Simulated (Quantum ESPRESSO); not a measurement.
## NaI: electronic free energy of the static lattice less the lowest against volume, fitted and tested on a withheld row

System: NaI, 1 Na and 1 I in the cell, space group Fm-3m. From the study “NaI (Fm-3m): from strain to phonon shift”.

Method: DFT LDA, scalar-relativistic, plane waves, PseudoDojo norm-conserving pseudopotentials (Quantum ESPRESSO 7.5). Settings shared by all rows: cutoff 97 Ry, 8×8×8 k-mesh, fixed occupations, SCF threshold 1.00e-12 Ry.

Each row is one run; the cell is scaled evenly and the fractional positions agree within 0.0002.

Computed values, one withheld (times on 4 MPI ranks of Arm Neoverse V1, shared host):

| volume (Å³/atom) | electronic free energy of the static lattice less the lowest (meV/atom) | time |
| --- | --- | --- |
| 28.864 | 8.051 | 13 s |
| 29.786 | ? | 14 s |
| 30.707 | 0.000 | 14 s |
| 31.628 | 1.685 | 14 s |
| 32.549 | 6.376 | 14 s |

Fit the rows given and predict the electronic free energy of the static lattice less the lowest at volume = 29.786 Å³/atom.

**Law.** Energy against volume follows the Birch–Murnaghan form, which is a polynomial in the Eulerian strain: second order (which fixes B′ at 4), a parabola in t = (V/30.707)^(−2/3) − 1. In symbols, E = c0 + c1 t + c2 t², with electronic free energy of the static lattice less the lowest in meV/atom.

**Fit.** Least squares on 4 rows gives c0 = 0.016971, c1 = 2.73752 and c2 = 4460.63.

| volume (Å³/atom) | t | computed | fit | computed − fit |
| --- | --- | --- | --- | --- |
| 28.864 | 0.042127 | 8.051 | 8.0484 | 0.0026 |
| 30.707 | 0 | 0.000 | 0.0170 | -0.0170 |
| 31.628 | -0.019509 | 1.685 | 1.6612 | 0.0238 |
| 32.549 | -0.038093 | 6.376 | 6.3854 | -0.0094 |

The slope vanishes at t = -3.07e-4, so the minimum lies at V = 30.707 × (1 + t)^(−3/2) = 30.72 Å³/atom. There B = V d²E/dV² = (4/9)(1 + t)² (d²E/dt²) / V = 20.7 GPa.

**Prediction.** At volume = 29.786 Å³/atom, t = 0.020509, so the law predicts 1.9493 meV/atom. The computed value is 1.895 meV/atom, 0.0543 below the prediction. The row lies between fitted rows, so this is an interpolation.

[Hosts, paths, dates, database ids (printed as entryN), source tags and the programs' standing remarks are cut or masked in the printed files.]
